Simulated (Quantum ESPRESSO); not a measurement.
# YN under biaxial strain, [001] free

How do the gap, the valleys and the masses of YN change in a film strained to its substrate, grown along [001]? The cell was relaxed beforehand at this level; its volume lies 1.8 % over that of the starting entry.

Main program and level: Quantum ESPRESSO 7.5; DFT PBE, scalar-relativistic, plane waves, PseudoDojo norm-conserving pseudopotentials, table sr-pbe-0.4.1-standard.

**1. The starting structure**

Symmetry: Fm-3m, No. 225, cubic system. The conventional cell has a = 4.906 Å, b = 4.906 Å, c = 4.906 Å, α = 90.00°, β = 90.00°, γ = 90.00°. Y has 6 N at 2.45 Å nearest. N has 6 Y at 2.45 Å nearest. Farther neighbours and most contacts between anions are not listed.

**2. Ground state**

The ground state of the cell from which the strained cells are made.

Input file scf.in:

```
 &control
    calculation='scf',
    prefix='x',
    outdir='./tmp',
    pseudo_dir='./pseudo',
    tprnfor=.true.,
    tstress=.true.,
 /
 &system
    ibrav=0,
    nat=2,
    ntyp=2,
    ecutwfc=84.0,
    occupations='smearing',
    smearing='gaussian',
    degauss=0.002,
 /
 &electrons
    conv_thr=1.0d-12,
    mixing_beta=0.7,
    electron_maxstep=100,
 /
ATOMIC_SPECIES
 Y      88.9058  Y.upf
 N      14.0070  N.upf
CELL_PARAMETERS angstrom
     0.000000000    2.452865076    2.452865076
     2.452865076    0.000000000    2.452865076
     2.452865076    2.452865076    0.000000000
ATOMIC_POSITIONS crystal
 Y      0.000000000   0.000000000   0.000000000
 N      0.500000000   0.500000000   0.500000000
K_POINTS automatic
 10 10 10 0 0 0
```

Command:

```sh
$ OMP_NUM_THREADS=1 mpirun -n 4 pw.x -nk 4 -in scf.in > scf.out
```

Log:

```text
Program PWSCF v.7.5

     This program is part of the open-source Quantum ESPRESSO suite
     for quantum simulation of materials; please cite
         "P. Giannozzi et al., J. Phys.:Condens. Matter 21 395502 (2009);
         "P. Giannozzi et al., J. Phys.:Condens. Matter 29 465901 (2017);
         "P. Giannozzi et al., J. Chem. Phys. 152 154105 (2020);
     in publications or presentations arising from this work. More details at

[...]
Computing stress (Cartesian axis) and pressure

          total   stress  (Ry/bohr**3)                   (kbar)     P=        0.05
   0.00000037  -0.00000000  -0.00000000            0.05       -0.00       -0.00
  -0.00000000   0.00000037  -0.00000000           -0.00        0.05       -0.00
  -0.00000000  -0.00000000   0.00000037           -0.00       -0.00        0.05

     Writing all to output data dir ./tmp/x.save/ :
     XML data file, charge density, pseudopotentials, collected wavefunctions

   JOB DONE.
[key lines of the parts left out:]
!    total energy              =    -102.59744389 Ry
the Fermi energy is    12.1485 ev
convergence has been achieved in  21 iterations
```

The job ended after 14 s (4 MPI ranks of Arm Neoverse V1, shared host; peak memory 0.08 GiB).

Numbers from this step:

- free energy: -1395.9093 eV
- energy per atom: -697.9547 eV
- volume per atom: 14.76 Å³
- pressure: 0.005 GPa
- gap on the ground-state mesh: 0.2104 eV

The run ends at a pressure of 0.01 GPa.

**3. Cell, strain +0 %**

The unstrained member of the series.

Changes to scf.in since step 2:

```diff
@@ -15,6 +15,6 @@
     smearing='gaussian',
-    degauss=0.002,
+    degauss=0.001,
  /
  &electrons
-    conv_thr=1.0d-12,
+    conv_thr=1.0d-10,
     mixing_beta=0.7,
```

Log:

```text
[banner, memory and clock lines left out]
Program PWSCF v.7.5

     Message from routine setup:
     using ibrav=0 with symmetry is DISCOURAGED, use correct ibrav instead

     G-vector sticks info

     bravais-lattice index     =            0
     lattice parameter (alat)  =       6.5552  a.u.
     unit-cell volume          =     199.1808 (a.u.)^3
     number of atoms/cell      =            2
     number of atomic types    =            2
[...]
Total force =     0.000000     Total SCF correction =     0.000000

     Computing stress (Cartesian axis) and pressure

          total   stress  (Ry/bohr**3)                   (kbar)     P=        0.06
   0.00000038   0.00000000   0.00000000            0.06        0.00        0.00
   0.00000000   0.00000038  -0.00000000            0.00        0.06       -0.00
  -0.00000000  -0.00000000   0.00000038           -0.00       -0.00        0.06

     XML data file, charge density, pseudopotentials, collected wavefunctions
[key lines of the parts left out:]
!    total energy              =    -102.59744389 Ry
the Fermi energy is    12.1628 ev
convergence has been achieved in  14 iterations
```

The job ended after 9.8 s (4 MPI ranks; peak memory 0.08 GiB).

The pressure is 0.01 GPa.

The run ends at a pressure of 0.01 GPa.

**4. Band edges, strain +0 %**

Central differences along 13 directions give the curvature at each extremum. Two step lengths are used, which the caption names.

Input file bands.in:

```
 &control
  verbosity = 'high'
    calculation='bands',
    prefix='x',
    outdir='./tmp',
    pseudo_dir='./pseudo',
 /
 &system
  nbnd = 16
    ibrav=0,
    nat=2,
    ntyp=2,
    ecutwfc=84.0,
    occupations='smearing',
    smearing='gaussian',
    degauss=0.001,
 /
 &electrons
  diago_full_acc = .true.
  diago_thr_init = 1.0d-9
    conv_thr=1.0d-10,
    mixing_beta=0.7,
    electron_maxstep=100,
 /
ATOMIC_SPECIES
 Y      88.9058  Y.upf
 N      14.0070  N.upf
CELL_PARAMETERS angstrom
     0.000000000    2.452865076    2.452865076
     2.452865076    0.000000000    2.452865076
     2.452865076    2.452865076    0.000000000
ATOMIC_POSITIONS crystal
 Y      0.000000000   0.000000000   0.000000000
 N      0.500000000   0.500000000   0.500000000
K_POINTS crystal
 159
   0.000000000 -0.500000000 -0.500000000 1
   0.000000000 -0.484384576 -0.484384576 1
   0.015615424 -0.500000000 -0.484384576 1
   0.015615424 -0.484384576 -0.500000000 1
   0.011041772 -0.488958228 -0.477916456 1
  -0.011041772 -0.488958228 -0.500000000 1
   0.011041772 -0.477916456 -0.488958228 1
  -0.011041772 -0.500000000 -0.488958228 1
      [... 151 more points cut here ...]
```

Command:

```sh
$ OMP_NUM_THREADS=1 mpirun -n 4 pw.x -nk 4 -in bands.in > bands.out
```

Log:

```text
[banner, memory and clock lines left out]
Program PWSCF v.7.5

     Atomic positions and unit cell read from directory:
     ./tmp/x.save/

     Message from routine setup:
     using ibrav=0 with symmetry is DISCOURAGED, use correct ibrav instead

     G-vector sticks info

     bravais-lattice index     =            0
     lattice parameter (alat)  =       6.5552  a.u.
     unit-cell volume          =     199.1808 (a.u.)^3
     number of atoms/cell      =            2
     number of atomic types    =            2
     number of electrons       =        16.00
[...]
k =-0.6850 0.0000-0.0000 (  2586 PWs)   bands (ev):

   -28.6692  -9.2954  -8.7928  -8.7928  -0.3886  10.5056  11.6424  11.6424
[...]
k =-0.7071 0.0221-0.0000 (  2586 PWs)   bands (ev):

[...]
k =-0.7071 0.0000 0.0221 (  2586 PWs)   bands (ev):

[...]
[... levels at further points cut ...]
          k =-0.6816-0.0255-0.0255 (  2572 PWs)   bands (ev):

   -28.6693  -9.2920  -8.7998  -8.7907  -0.3761  10.4986  11.5223  11.6147
    12.3842  18.8845  19.1810  19.8002  19.8430  22.2867  23.4436  28.3238

     XML data file, pseudopotentials, collected wavefunctions
```

Elapsed: 18 s, on 4 MPI ranks; peak memory 0.08 GiB.

Principal masses from central differences at 0.008 and 0.03 1/Å; none where several bands meet, where no mass tensor could be fitted or where the gap at the point is too small for a parabola; 0.04 and 0.08 1/Å away from Γ, extrapolated to zero step, since the plane-wave count jumps with k. Band extrema:

```
      band  point  k1    k2    k3  valleys in the zone  degeneracy  E - E_VBM (eV)  direct gap there (eV)  m1 (m_e)  m2 (m_e)  m3 (m_e)  DOS mass of one valley (m_e)  conductivity mass (m_e)  non-parabolicity (1/eV)
conduction      X   0  -0.5  -0.5                    3           1          0.2103                 0.6106     0.113     0.113      1.18                         0.246                    0.161                     0.84
   valence      Γ   0     0     0                    1           3               0                   3.13         -         -         -                             -                        -                        -
   valence      X   0  -0.5  -0.5                    3           2         -0.4003                 0.6106         -         -         -                             -                        -                        -
```

The gap is 0.210 eV. Spin–orbit coupling, left out, would remix the top valence bands.

**5. Cell, strain -0.5 %**

The strain in the plane is imposed. The free axis is adjusted in a few runs until its stress vanishes, with the ions relaxed where symmetry leaves them free; the last run is shown.

The cell differs from the one that the last finished run ended in (c 3.469 → 3.452 Å, γ 60.0 → 59.7°; other edges change by under 0.2 %).

Changes to scf.in since step 3:

```diff
@@ -26,5 +26,5 @@
 CELL_PARAMETERS angstrom
-     0.000000000    2.452865076    2.452865076
-     2.452865076    0.000000000    2.452865076
-     2.452865076    2.452865076    0.000000000
+     0.000000000    2.440600751    2.459389016
+     2.440600751    0.000000000    2.459389016
+     2.440600751    2.440600751    0.000000000
 ATOMIC_POSITIONS crystal
```

Command:

```sh
$ OMP_NUM_THREADS=1 mpirun -n 4 pw.x -nk 4 -in scf.in > scf.out
```

Log:

```text
[banner, memory and clock lines left out]
Program PWSCF v.7.5

     Message from routine setup:
     using ibrav=0 with symmetry is DISCOURAGED, use correct ibrav instead

     G-vector sticks info

     bravais-lattice index     =            0
     lattice parameter (alat)  =       6.5476  a.u.
     unit-cell volume          =     197.7185 (a.u.)^3
     number of atoms/cell      =            2
     number of atomic types    =            2
[...]
Total force =     0.000000     Total SCF correction =     0.000000

     Computing stress (Cartesian axis) and pressure

          total   stress  (Ry/bohr**3)                   (kbar)     P=       12.19
   0.00012432   0.00000000  -0.00000000           18.29        0.00       -0.00
   0.00000000   0.00012432   0.00000000            0.00       18.29        0.00
  -0.00000000  -0.00000000  -0.00000004           -0.00       -0.00       -0.01

     XML data file, charge density, pseudopotentials, collected wavefunctions
[key lines of the parts left out:]
!    total energy              =    -102.59732034 Ry
the Fermi energy is    12.2707 ev
convergence has been achieved in  14 iterations
```

The job ended after 20 s (4 MPI ranks; peak memory 0.22 GiB).

With a free strain of +0.27 %, built into this cell, the stress on the free axis is gone.

**6. Band edges, strain -0.5 %**

Input file bands.in:

```
 &control
  verbosity = 'high'
    calculation='bands',
    prefix='x',
    outdir='./tmp',
    pseudo_dir='./pseudo',
 /
 &system
  nbnd = 16
    ibrav=0,
    nat=2,
    ntyp=2,
    ecutwfc=84.0,
    occupations='smearing',
    smearing='gaussian',
    degauss=0.001,
 /
 &electrons
  diago_full_acc = .true.
  diago_thr_init = 1.0d-9
    conv_thr=1.0d-10,
    mixing_beta=0.7,
    electron_maxstep=100,
 /
ATOMIC_SPECIES
 Y      88.9058  Y.upf
 N      14.0070  N.upf
CELL_PARAMETERS angstrom
     0.000000000    2.440600751    2.459389016
     2.440600751    0.000000000    2.459389016
     2.440600751    2.440600751    0.000000000
ATOMIC_POSITIONS crystal
 Y      0.000000000   0.000000000   0.000000000
 N      0.500000000   0.500000000   0.500000000
K_POINTS crystal
 159
   0.000000000  0.500000000  0.500000000 1
   0.000000000  0.515537347  0.515537347 1
   0.015537347  0.500000000  0.515537347 1
   0.015656957  0.515656957  0.500000000 1
   0.010986563  0.510986563  0.521973127 1
  -0.010986563  0.510986563  0.500000000 1
   0.011071140  0.522057704  0.510986563 1
  -0.011071140  0.499915423  0.510986563 1
      [... 151 more points cut here ...]
```

Command:

```sh
$ OMP_NUM_THREADS=1 mpirun -n 4 pw.x -nk 4 -in bands.in > bands.out
```

Log:

```text
[banner, memory and clock lines left out]
Program PWSCF v.7.5

     Atomic positions and unit cell read from directory:
     ./tmp/x.save/

     Message from routine setup:
     using ibrav=0 with symmetry is DISCOURAGED, use correct ibrav instead

     G-vector sticks info

     bravais-lattice index     =            0
     lattice parameter (alat)  =       6.5476  a.u.
     unit-cell volume          =     197.7185 (a.u.)^3
     number of atoms/cell      =            2
     number of atomic types    =            2
     number of electrons       =        16.00
[...]
k = 0.7319 0.0000 0.0000 (  2556 PWs)   bands (ev):

   -28.5269  -9.1734  -8.6677  -8.6602  -0.3074  10.6449  11.7246  11.7610
[...]
k = 0.7098 0.0221 0.0000 (  2560 PWs)   bands (ev):

[...]
k = 0.7098 0.0000 0.0221 (  2558 PWs)   bands (ev):

[...]
[... levels at further points cut ...]
          k = 0.0096-0.0096-0.0096 (  2637 PWs)   bands (ev):

   -28.6828  -8.3440  -8.3371  -8.3358  -0.7218  12.1163  12.1477  12.1516
    15.2485  15.3143  15.3160  16.2920  17.2451  17.3281  23.0498  35.3398

     XML data file, pseudopotentials, collected wavefunctions
```

Run time: 18 s. Hardware: 4 MPI ranks; peak memory 0.22 GiB; 72 s of CPU time.

Principal masses from central differences at 0.008 and 0.03 1/Å; none where several bands meet, where no mass tensor could be fitted or where the gap at the point is too small for a parabola; 0.04 and 0.08 1/Å away from Γ, extrapolated to zero step, since the plane-wave count jumps with k. Band extrema:

```
      band  point   k1   k2   k3  valleys in the zone  degeneracy  E - E_VBM (eV)  direct gap there (eV)  m1 (m_e)  m2 (m_e)  m3 (m_e)  DOS mass of one valley (m_e)  conductivity mass (m_e)  non-parabolicity (1/eV)
conduction      X    0  0.5  0.5                    2           1          0.1798                  0.576      0.11      0.11      1.16                         0.242                    0.158                     0.86
conduction      X  0.5  0.5    0                    1           1          0.2015                 0.5894     0.109     0.109      1.17                          0.24                    0.156                     0.86
   valence      Γ    0    0    0                    1           2               0                  3.086         -         -         -                             -                        -                        -
```

The gap is 0.180 eV, -30 meV against the first member of the series.

**7. Cell, strain +0.5 %**

The cell differs from the one that the last finished run ended in (a 3.465 → 3.473 Å, b 3.465 → 3.473 Å, c 3.452 → 3.486 Å, α 60.1 → 59.9°, β 60.1 → 59.9°, γ 59.7 → 60.2°).

Changes to scf.in since step 5:

```diff
@@ -26,5 +26,5 @@
 CELL_PARAMETERS angstrom
-     0.000000000    2.440600751    2.459389016
-     2.440600751    0.000000000    2.459389016
-     2.440600751    2.440600751    0.000000000
+     0.000000000    2.465129401    2.446579609
+     2.465129401    0.000000000    2.446579609
+     2.465129401    2.465129401    0.000000000
 ATOMIC_POSITIONS crystal
```

Command:

```sh
$ OMP_NUM_THREADS=1 mpirun -n 4 pw.x -nk 4 -in scf.in > scf.out
```

Log:

```text
[banner, memory and clock lines left out]
Program PWSCF v.7.5

     Message from routine setup:
     using ibrav=0 with symmetry is DISCOURAGED, use correct ibrav instead

     G-vector sticks info

     bravais-lattice index     =            0
     lattice parameter (alat)  =       6.5633  a.u.
     unit-cell volume          =     200.6621 (a.u.)^3
     number of atoms/cell      =            2
     number of atomic types    =            2
[...]
Total force =     0.000000     Total SCF correction =     0.000000

     Computing stress (Cartesian axis) and pressure

          total   stress  (Ry/bohr**3)                   (kbar)     P=      -11.37
  -0.00011589   0.00000000  -0.00000000          -17.05        0.00       -0.00
   0.00000000  -0.00011589  -0.00000000            0.00      -17.05       -0.00
  -0.00000000  -0.00000000  -0.00000006           -0.00       -0.00       -0.01

     XML data file, charge density, pseudopotentials, collected wavefunctions
[key lines of the parts left out:]
!    total energy              =    -102.59732826 Ry
the Fermi energy is    12.0142 ev
convergence has been achieved in  14 iterations
```

Elapsed: 19 s, on 4 MPI ranks; peak memory 0.22 GiB.

With a free strain of -0.26 %, built into this cell, the stress on the free axis is gone.

**8. Band edges, strain +0.5 %**

Input file bands.in:

```
 &control
  verbosity = 'high'
    calculation='bands',
    prefix='x',
    outdir='./tmp',
    pseudo_dir='./pseudo',
 /
 &system
  nbnd = 16
    ibrav=0,
    nat=2,
    ntyp=2,
    ecutwfc=84.0,
    occupations='smearing',
    smearing='gaussian',
    degauss=0.001,
 /
 &electrons
  diago_full_acc = .true.
  diago_thr_init = 1.0d-9
    conv_thr=1.0d-10,
    mixing_beta=0.7,
    electron_maxstep=100,
 /
ATOMIC_SPECIES
 Y      88.9058  Y.upf
 N      14.0070  N.upf
CELL_PARAMETERS angstrom
     0.000000000    2.465129401    2.446579609
     2.465129401    0.000000000    2.446579609
     2.465129401    2.465129401    0.000000000
ATOMIC_POSITIONS crystal
 Y      0.000000000   0.000000000   0.000000000
 N      0.500000000   0.500000000   0.500000000
K_POINTS crystal
 159
   0.000000000  0.500000000  0.500000000 1
   0.000000000  0.515693501  0.515693501 1
   0.015693501  0.500000000  0.515693501 1
   0.015575410  0.515575410  0.500000000 1
   0.011096981  0.511096981  0.522193962 1
  -0.011096981  0.511096981  0.500000000 1
   0.011013478  0.522110459  0.511096981 1
  -0.011013478  0.500083503  0.511096981 1
      [... 151 more points cut here ...]
```

Command:

```sh
$ OMP_NUM_THREADS=1 mpirun -n 4 pw.x -nk 4 -in bands.in > bands.out
```

Log:

```text
[banner, memory and clock lines left out]
Program PWSCF v.7.5

     Atomic positions and unit cell read from directory:
     ./tmp/x.save/

     Message from routine setup:
     using ibrav=0 with symmetry is DISCOURAGED, use correct ibrav instead

     G-vector sticks info

     bravais-lattice index     =            0
     lattice parameter (alat)  =       6.5633  a.u.
     unit-cell volume          =     200.6621 (a.u.)^3
     number of atoms/cell      =            2
     number of atomic types    =            2
     number of electrons       =        16.00
[...]
k = 0.7266-0.0000 0.0000 (  2592 PWs)   bands (ev):

   -28.8108  -9.4175  -8.9248  -8.9184  -0.4705  10.3681  11.5254  11.5598
[...]
k = 0.7045 0.0221 0.0000 (  2592 PWs)   bands (ev):

[...]
k = 0.7045 0.0000 0.0221 (  2582 PWs)   bands (ev):

[...]
[... levels at further points cut ...]
          k = 0.0096-0.0096-0.0096 (  2663 PWs)   bands (ev):

   -28.9544  -8.6250  -8.6235  -8.6168  -0.8921  11.9188  11.9235  11.9532
    15.0407  15.0424  15.1057  15.9534  16.9653  17.0713  22.7937  34.8245

     XML data file, pseudopotentials, collected wavefunctions
```

Elapsed: 15 s, on 4 MPI ranks; peak memory 0.22 GiB; 60 s of CPU time.

Principal masses from central differences at 0.008 and 0.03 1/Å; none where several bands meet, where no mass tensor could be fitted or where the gap at the point is too small for a parabola; 0.04 and 0.08 1/Å away from Γ, extrapolated to zero step, since the plane-wave count jumps with k; none for the valence maximum, since another band lies close below it and the curvature changes within a few kT or between the two step lengths. Band extrema:

```
      band  point   k1   k2   k3  valleys in the zone  degeneracy  E - E_VBM (eV)  direct gap there (eV)  m1 (m_e)  m2 (m_e)  m3 (m_e)  DOS mass of one valley (m_e)  conductivity mass (m_e)  non-parabolicity (1/eV)
conduction      X    0  0.5  0.5                    2           1          0.2091                 0.6099     0.115     0.115      1.19                         0.251                    0.164                     0.82
conduction      X  0.5  0.5    0                    1           1          0.1873                 0.6315     0.116     0.116      1.19                         0.252                    0.166                     0.81
   valence      Γ    0    0    0                    1           1               0                  3.076         -         -         -                             -                        -                        -
```

The gap is 0.187 eV, -23 meV against the first member of the series.

(Part 1 of 3 ends here.)

[Launcher and loader lines and one remark on files are left out of these logs.]

[Logs are printed without paths, hosts, clocks, repeated set-up lines and the standing remarks that a program may print on its own settings, such as how far it seeks lower states.]

[Hosts, paths, dates, database ids (printed as entryN), source tags and the programs' standing remarks are cut or masked in the printed files.]
